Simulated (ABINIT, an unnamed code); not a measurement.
# Ho (P6_3/mmc): electron-phonon coupling

How strong is the electron-phonon coupling in Ho (P6_3/mmc)?

Program: ABINIT 10.8.3. Level of theory: DFT PBEsol, scalar-relativistic, plane waves, PseudoDojo norm-conserving, 4f in core pseudopotentials (the lanthanide files made for PBE). Results are calculated unless marked as measured.

## 1. The starting structure

The structure is hexagonal, space group P6_3/mmc (No. 194). Conventional cell: a = 3.577 Å, b = 3.577 Å, c = 5.616 Å, α = 90.00°, β = 90.00°, γ = 120.00°. Nearest to Ho lie 12 Ho at 3.49 to 3.58 Å.

## 2. A first look

A first run with smearing and empty bands tells whether the crystal has a gap, which decides between fixed occupations and smearing later on.

Contents of probe.abi:

```
# ground state
tolvrs 1.0d-08
prtden 1
prtwf 1

# basis, mesh and filling
ecut 21.0
ixc -116133
ngkpt 6 6 4
nshiftk 1
shiftk 0.0 0.0 0.0
istwfk *1
occopt 7
tsmear 0.005
nband 18
nstep 100
diemac 9.0
prtebands 0
prtgsr 0

# cell and atoms
acell 3*1.0 Angstrom
rprim 
    3.5773 0.0 0.0
    -1.78865 3.098032677 0.0
    0.0 0.0 5.6158
ntypat 1
znucl 67
natom 2
typat 1 1
xred 
    1/3 2/3 0.25
    2/3 1/3 0.75
pp_dirpath "./pseudo"
pseudos "Ho.upf"
```

The run is started by

```sh
$ OMP_NUM_THREADS=1 mpirun -n 4 abinit probe.abi > probe.log
```

Numbers of over 12 decimals in the logs are rounded to 6 here.

probe.abo, the main output file:

```text
[banners, grids, parts of the stress and lines that vanish by symmetry left out]
- input  file    -> probe.abi
- output file    -> probe.abo
- root for input  files -> probei
[...]
Symmetries : space group P6_3/m m c (#194); Bravais hP (primitive hexag.)
[...]
mpw =        1942          nfft =       40500          nkpt =          21
[...]
== DATASET  1 ==================================================================
[...]
cutoff_energies: {ecut:  21.0, pawecutdg:  -1.0, }
[...]
ETOT  1  -88.062892157364    -8.806E+01 4.765E-02 6.365E+00
 ETOT  2  -88.097017681301    -3.413E-02 4.170E-03 1.638E-01
 ETOT  3  -88.097082558906    -6.488E-05 5.611E-04 5.156E-04
 ETOT  4  -88.097082671485    -1.126E-07 2.229E-04 1.583E-05
 ETOT  5  -88.097082675349    -3.864E-09 1.230E-04 7.341E-08
 ETOT  6  -88.097082675366    -1.749E-11 9.376E-05 8.415E-10
 At SCF step    6       vres2   =  8.41E-10 < tolvrs=  1.00E-08 =>converged.
[...]
sigma(1 1)=  8.26259333E-05  sigma(3 2)=  0.00000000E+00
  sigma(2 2)=  8.26259331E-05  sigma(3 1)=  0.00000000E+00
  sigma(3 3)=  1.08592574E-04  sigma(2 1)=  0.00000000E+00
[...]
convergence: {deltae: -1.749E-11, res2:  8.415E-10, residm:  9.376E-05, diffor: null, }
etotal    :  -8.80970827E+01
[...]
sigma(1 1)=  8.26259333E-05  sigma(3 2)=  0.00000000E+00
  sigma(2 2)=  8.26259331E-05  sigma(3 1)=  0.00000000E+00
  sigma(3 3)=  1.08592574E-04  sigma(2 1)=  0.00000000E+00
[...]
- sigma(1 1)=  2.43093888E+00  sigma(3 2)=  0.00000000E+00
- sigma(2 2)=  2.43093888E+00  sigma(3 1)=  0.00000000E+00
- sigma(3 3)=  3.19490382E+00  sigma(2 1)=  0.00000000E+00
[...]
fcart     -2.9873504211E-29 -1.7247475697E-29 -0.0000000000E+00
           strten      8.2625933255E-05  8.2625933065E-05  1.0859257363E-04
================================================================================

[key lines of the parts left out:]
pressure_GPa:  -2.6856E+00
```

Elapsed: 5.8 s, on 4 MPI ranks of Intel Xeon 6975P-C (Granite Rapids), shared host.

Read from the output:

* volume per atom: 31.12 Å³
* pressure: -2.686 GPa
* gap on the k-mesh: 0 eV

No gap opens on this mesh, so smearing is kept; the printed pressure holds the stress of the finite basis too.

## 3. Relaxation

The harmonic expansion needs vanishing forces, and a free crystal bears no stress, so cell and atoms are brought to rest. Stress is more sensitive to the basis than forces are: the last 3 Ha under the cutoff are smoothed with ecutsm, and the cutoff is raised above that of the later runs.

Contents of relax.abi:

```
# relaxation
ionmov 2
optcell 2
dilatmx 1.08
ntime 40
tolmxf 1.0d-05
tolvrs 1.0d-14
prtwf 0
prtden 0
chksymtnons 0

# basis, mesh and filling
ecut 27.0
ecutsm 3.0
ixc -116133
ngkpt 9 9 6
nshiftk 1
shiftk 0.0 0.0 0.0
istwfk *1
occopt 7
tsmear 0.01
nband 18
nstep 100
diemac 1000000.0
prtebands 0
prtgsr 0

# cell and atoms
acell 3*1.0 Angstrom
rprim 
    3.5773 0.0 0.0
    -1.78865 3.098032677 0.0
    0.0 0.0 5.6158
ntypat 1
znucl 67
natom 2
typat 1 1
xred 
    1/3 2/3 0.25
    2/3 1/3 0.75
pp_dirpath "./pseudo"
pseudos "Ho.upf"
```

The run is started by

```sh
$ OMP_NUM_THREADS=1 mpirun -n 4 abinit relax.abi > relax.log
```

relax.abo, the main output file:

```text
[banners, grids, parts of the stress and lines that vanish by symmetry left out]
- input  file    -> relax.abi
- output file    -> relax.abo
- root for input  files -> relaxi
[...]
Symmetries : space group P6_3/m m c (#194); Bravais hP (primitive hexag.)
[...]
mpw =        3590          nfft =       69984          nkpt =          48
[...]
== DATASET  1 ==================================================================
[...]
cutoff_energies: {ecut:  27.0, pawecutdg:  -1.0, }
[...]
ETOT  1  -88.061090873820    -8.806E+01 4.034E-02 9.269E+00
 ETOT  2  -88.099089748462    -3.800E-02 5.000E-03 1.021E-01
 ETOT  3  -88.099113647625    -2.390E-05 6.391E-04 6.079E-03
 ETOT  4  -88.099114474072    -8.264E-07 6.290E-04 2.810E-05
 ETOT  5  -88.099114477156    -3.084E-09 4.281E-04 6.340E-07
[...]
At SCF step    9       vres2   =  3.51E-15 < tolvrs=  1.00E-14 =>converged.
[...]
sigma(1 1)=  7.15500512E-05  sigma(3 2)=  0.00000000E+00
  sigma(2 2)=  7.15500510E-05  sigma(3 1)=  0.00000000E+00
  sigma(3 3)=  8.25640684E-05  sigma(2 1)=  0.00000000E+00
[...]
convergence: {deltae: -1.137E-13, res2:  3.509E-15, residm:  1.559E-04, diffor: null, }
etotal    :  -8.80991145E+01
[...]
ETOT  1  -88.099167718160    -8.810E+01 1.157E+01 1.030E+00
[...]
At SCF step    8       vres2   =  8.56E-15 < tolvrs=  1.00E-14 =>converged.
[...]
sigma(1 1)=  6.31074828E-05  sigma(3 2)=  0.00000000E+00
  sigma(2 2)=  6.31074826E-05  sigma(3 1)=  0.00000000E+00
  sigma(3 3)=  7.30795408E-05  sigma(2 1)=  0.00000000E+00
[...]
convergence: {deltae:  1.506E-12, res2:  8.556E-15, residm:  1.391E-05, diffor: null, }
etotal    :  -8.80993164E+01
[...]
ETOT  1  -88.092673342052    -8.809E+01 1.810E+02 5.088E+01
[...]
At SCF step    9       vres2   =  2.01E-15 < tolvrs=  1.00E-14 =>converged.
[...]
sigma(1 1)= -3.25259180E-06  sigma(3 2)=  0.00000000E+00
  sigma(2 2)= -3.25259201E-06  sigma(3 1)=  0.00000000E+00
  sigma(3 3)= -2.66332404E-06  sigma(2 1)=  0.00000000E+00
[...]
convergence: {deltae: -4.405E-13, res2:  2.014E-15, residm:  6.023E-06, diffor: null, }
etotal    :  -8.80999747E+01
[...]
ETOT  1  -88.099963390075    -8.810E+01 4.502E-07 8.909E-02
[...]
At SCF step    8       vres2   =  5.30E-16 < tolvrs=  1.00E-14 =>converged.
[...]
sigma(1 1)= -2.56204678E-07  sigma(3 2)=  0.00000000E+00
  sigma(2 2)= -2.56204886E-07  sigma(3 1)=  0.00000000E+00
  sigma(3 3)=  7.31697083E-07  sigma(2 1)=  0.00000000E+00
[...]
convergence: {deltae: -4.263E-13, res2:  5.304E-16, residm:  2.667E-08, diffor: null, }
etotal    :  -8.80999759E+01
[...]
ETOT  1  -88.099975875116    -8.810E+01 2.553E+01 9.118E-05
[...]
At SCF step    7       vres2   =  1.66E-16 < tolvrs=  1.00E-14 =>converged.
[...]
sigma(1 1)= -3.28078566E-07  sigma(3 2)=  0.00000000E+00
  sigma(2 2)= -3.28078774E-07  sigma(3 1)=  0.00000000E+00
[...]
convergence: {deltae: -5.542E-13, res2:  1.658E-16, residm:  2.017E-08, diffor: null, }
etotal    :  -8.80999759E+01
[...]
ETOT  1  -88.099975829848    -8.810E+01 1.124E-07 4.861E-04
[...]
At SCF step    7       vres2   =  8.69E-16 < tolvrs=  1.00E-14 =>converged.
[...]
convergence: {deltae:  2.416E-13, res2:  8.693E-16, residm:  1.102E-09, diffor: null, }
etotal    :  -8.80999759E+01
[...]
ETOT  1  -88.099975877866    -8.810E+01 4.911E-06 2.539E-04
[...]
At SCF step    7       vres2   =  4.78E-16 < tolvrs=  1.00E-14 =>converged.
[...]
sigma(2 2)= -2.98087421E-07  sigma(3 1)=  0.00000000E+00
  sigma(3 3)= -5.88136904E-08  sigma(2 1)=  0.00000000E+00
[...]
convergence: {deltae:  6.821E-13, res2:  4.784E-16, residm:  3.026E-10, diffor: null, }
etotal    :  -8.80999759E+01
[...]
ETOT  1  -88.099975900367    -8.810E+01 1.385E-09 2.441E-04
[...]
ETOT  6  -88.099975943174    -7.105E-13 1.168E-10 7.614E-14
 ETOT  7  -88.099975943174     3.837E-13 3.354E-11 6.280E-16
 At SCF step    7       vres2   =  6.28E-16 < tolvrs=  1.00E-14 =>converged.
[...]
sigma(1 1)= -9.78588771E-08  sigma(3 2)=  0.00000000E+00
  sigma(2 2)= -9.78590858E-08  sigma(3 1)=  0.00000000E+00
  sigma(3 3)= -9.71513035E-08  sigma(2 1)=  0.00000000E+00
[...]
convergence: {deltae:  3.837E-13, res2:  6.280E-16, residm:  3.354E-11, diffor: null, }
etotal    :  -8.80999759E+01
[...]
At Broyd/MD step   8, gradients are converged :
[...]
sigma(1 1)= -9.78588771E-08  sigma(3 2)=  0.00000000E+00
  sigma(2 2)= -9.78590858E-08  sigma(3 1)=  0.00000000E+00
  sigma(3 3)= -9.71513035E-08  sigma(2 1)=  0.00000000E+00
[...]
- sigma(1 1)= -2.87910756E-03  sigma(3 2)=  0.00000000E+00
- sigma(2 2)= -2.87911370E-03  sigma(3 1)=  0.00000000E+00
- sigma(3 3)= -2.85829003E-03  sigma(2 1)=  0.00000000E+00
[...]
fcart      1.0126897046E-29  5.2620900621E-29 -0.0000000000E+00
           strten     -9.7858877093E-08 -9.7859085776E-08 -9.7151303515E-08
================================================================================

[key lines of the parts left out:]
pressure_GPa:   2.8722E-03
Total energy (etotal) [Ha]= -8.80999759431737E+01
```

Wall time 2 min (4 MPI ranks).

Step by step:

```csv
step,energy less that of the first step (eV),largest force (eV/Å),volume (Å³)
1,0.0000,0.0000,62.24
2,-0.0055,0.0000,61.82
3,-0.0234,0.0000,58.87
4,-0.0234,0.0000,58.99
5,-0.0234,0.0000,58.98
6,-0.0234,0.0000,58.98
7,-0.0234,0.0000,58.98
8,-0.0234,0.0000,58.98
```

```csv
"conventional cell, symmetrised",before,after,change
a (Å),3.577,3.518,-1.7 %
b (Å),3.577,3.518,-1.7 %
c (Å),5.616,5.504,-2.0 %
volume (Å³/atom),31.12,29.49,-5.2 %
```

Final coordinates:

```
Ho
1.0
     3.51758    0.00000    0.00000
    -1.75879    3.04631    0.00000
     0.00000    0.00000    5.50434
Ho
2
Direct
  0.33333 0.66667 0.25000
  0.66667 0.33333 0.75000
```

Numbers from this step:

| Property | Result |
| --- | --- |
| volume per atom | 29.49 Å³ |
| pressure | 0.002872 GPa |

The volume changes by -5.2 % in this run and stands -5.2 % from the first cell.

## 4. Self-consistent run for the response

The response is built on these wavefunctions, so the potential is converged far more tightly than an energy would need. Smearing stays on, as the first look found no gap above 0.3 eV.

Contents of gs.abi:

```
# ground state
tolvrs 1.0d-16
prtden 1
prtwf 1

# basis, mesh and filling
ecut 21.0
ixc -116133
ngkpt 9 9 6
nshiftk 1
shiftk 0.0 0.0 0.0
istwfk *1
occopt 7
tsmear 0.01
nband 18
nstep 100
diemac 1000000.0
prtebands 0
prtgsr 0

# cell and atoms
acell 3*1.0 Angstrom
rprim 
    3.517579182 0.0 0.0
    -1.758789591 3.046312932 0.0
    0.0 0.0 5.504339394
ntypat 1
znucl 67
natom 2
typat 1 1
xred 
    1/3 2/3 0.25
    2/3 1/3 0.75
pp_dirpath "./pseudo"
pseudos "Ho.upf"
```

The run is started by

```sh
$ OMP_NUM_THREADS=1 mpirun -n 4 abinit gs.abi > gs.log
```

gs.abo, the main output file:

```text
[banners, grids, parts of the stress and lines that vanish by symmetry left out]
- input  file    -> gs.abi
- output file    -> gs.abo
- root for input  files -> gsi
[...]
Symmetries : space group P6_3/m m c (#194); Bravais hP (primitive hexag.)
[...]
mpw =        1850          nfft =       40500          nkpt =          48
[...]
== DATASET  1 ==================================================================
[...]
cutoff_energies: {ecut:  21.0, pawecutdg:  -1.0, }
[...]
ETOT  1  -88.066194304956    -8.807E+01 5.200E-02 6.057E+00
 ETOT  2  -88.099287389651    -3.309E-02 7.815E-03 8.836E-02
 ETOT  3  -88.099325685325    -3.830E-05 1.521E-03 1.065E-03
 ETOT  4  -88.099325912840    -2.275E-07 9.185E-04 2.542E-05
 ETOT  5  -88.099325918606    -5.765E-09 1.401E-03 1.185E-07
[...]
ETOT  9  -88.099325918639    -9.237E-13 1.171E-04 8.933E-16
 ETOT 10  -88.099325918639     7.958E-13 2.904E-05 4.607E-17
 At SCF step   10       vres2   =  4.61E-17 < tolvrs=  1.00E-16 =>converged.
[...]
sigma(1 1)=  1.82354650E-05  sigma(3 2)=  0.00000000E+00
  sigma(2 2)=  1.82354621E-05  sigma(3 1)=  0.00000000E+00
  sigma(3 3)=  1.81235076E-05  sigma(2 1)=  0.00000000E+00
[...]
convergence: {deltae:  7.958E-13, res2:  4.607E-17, residm:  2.904E-05, diffor: null, }
etotal    :  -8.80993259E+01
[...]
sigma(1 1)=  1.82354650E-05  sigma(3 2)=  0.00000000E+00
  sigma(2 2)=  1.82354621E-05  sigma(3 1)=  0.00000000E+00
  sigma(3 3)=  1.81235076E-05  sigma(2 1)=  0.00000000E+00
[...]
- sigma(1 1)=  5.36505903E-01  sigma(3 2)=  0.00000000E+00
- sigma(2 2)=  5.36505818E-01  sigma(3 1)=  0.00000000E+00
- sigma(3 3)=  5.33212001E-01  sigma(2 1)=  0.00000000E+00
[...]
fcart      1.6203035263E-28 -1.0290309446E-27 -0.0000000000E+00
           strten      1.8235464989E-05  1.8235462124E-05  1.8123507557E-05
================================================================================

[key lines of the parts left out:]
pressure_GPa:  -5.3541E-01
```

The job ended after 15 s (4 MPI ranks; 60 s of CPU time).

Read from the output:

* pressure: -0.5354 GPa

The cell stands at -0.54 GPa: the relaxation ran with a smoothed and higher cutoff, and the difference is a stress of the finite basis.

(Continued in part 2 of 6.)

[Host names and launcher messages were left out of these logs when they were recorded.]

[Logs are printed without paths, hosts, clocks, repeated set-up lines and the standing remarks that a program may print on its own settings, such as how far it seeks lower states.]

[Hosts, paths, dates, database ids (printed as entryN), source tags and the programs' standing remarks are cut or masked in the printed files.]
